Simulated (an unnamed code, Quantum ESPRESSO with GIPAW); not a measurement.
# CaCl2: telling polymorphs apart by 35Cl NMR

All values are calculated: GIPAW with PBE, plane-wave PAW files from pslibrary 1.0.0 recipes, without spin-orbit coupling and without the macroscopic shape term, which differs by a few ppm between crystals (Quantum ESPRESSO with GIPAW, a patched development version); field gradients by the unnamed code, PAW set soft_2.

Some cells are computed entries of the Materials Project and may be hypothetical forms.

2 structures of CaCl2 from crystal databases, some of which may be hypothetical or stable only far from ambient conditions:

| form | space group | atoms in the primitive cell | its edges (Å) | geometry | Cl sites |
| --- | --- | --- | --- | --- | --- |
| A | Fm-3m | 3 | 4.74, 4.74, 4.74 | atoms relaxed | bound to Ca4 (2 atoms) |
| B | P4_2/mnm | 6 | 6.41, 6.41, 4.18 | as given | bound to Ca3 (4 atoms) |

One of them gives these 35Cl lines:

| σ_iso (ppm) | relative area | span (ppm) | \|C_Q\| (MHz) | η_Q |
| --- | --- | --- | --- | --- |
| 678.3 | 1 | 0.0 | 0.00 | 0.00 |

Q: Which of the structures gives this set of lines?

Form A (Fm-3m). The calculated lines of all forms:

| form | σ_iso (ppm) | relative area | span (ppm) | \|C_Q\| (MHz) | η_Q |
| --- | --- | --- | --- | --- | --- |
| A | 678.3 | 1 | 0.0 | 0.00 | 0.00 |
| B | 753.1 | 1 | 190.8 | 10.47 | 0.46 |

What tells it apart: from B, the quadrupolar coupling (0.00 against 10.47 MHz, means over sites by area).

Measured cost of this study's runs, whether or not they are used above (PBE, CaCl2), on shared hosts:

| program | run | atoms | k-mesh | cutoff | hardware | wall time |
| --- | --- | --- | --- | --- | --- | --- |
| unnamed code | SCF and fields at the nuclei | 6 | 3×3×4 | 420 eV | 2 threads of Arm Neoverse V2 | 1.7 s |
| unnamed code | SCF and fields at the nuclei | 3 | 5×5×5 | 420 eV | 2 threads of Arm Neoverse N1 | 1.3 s |

Each time is that of one step. Some steps read the files of earlier runs, which need not all be listed here.

[Hosts, paths, dates, database ids (printed as entryN), source tags and the programs' standing remarks are cut or masked in the printed files.]

[This study's Quantum ESPRESSO runs used a patched development version (8.0dev).]
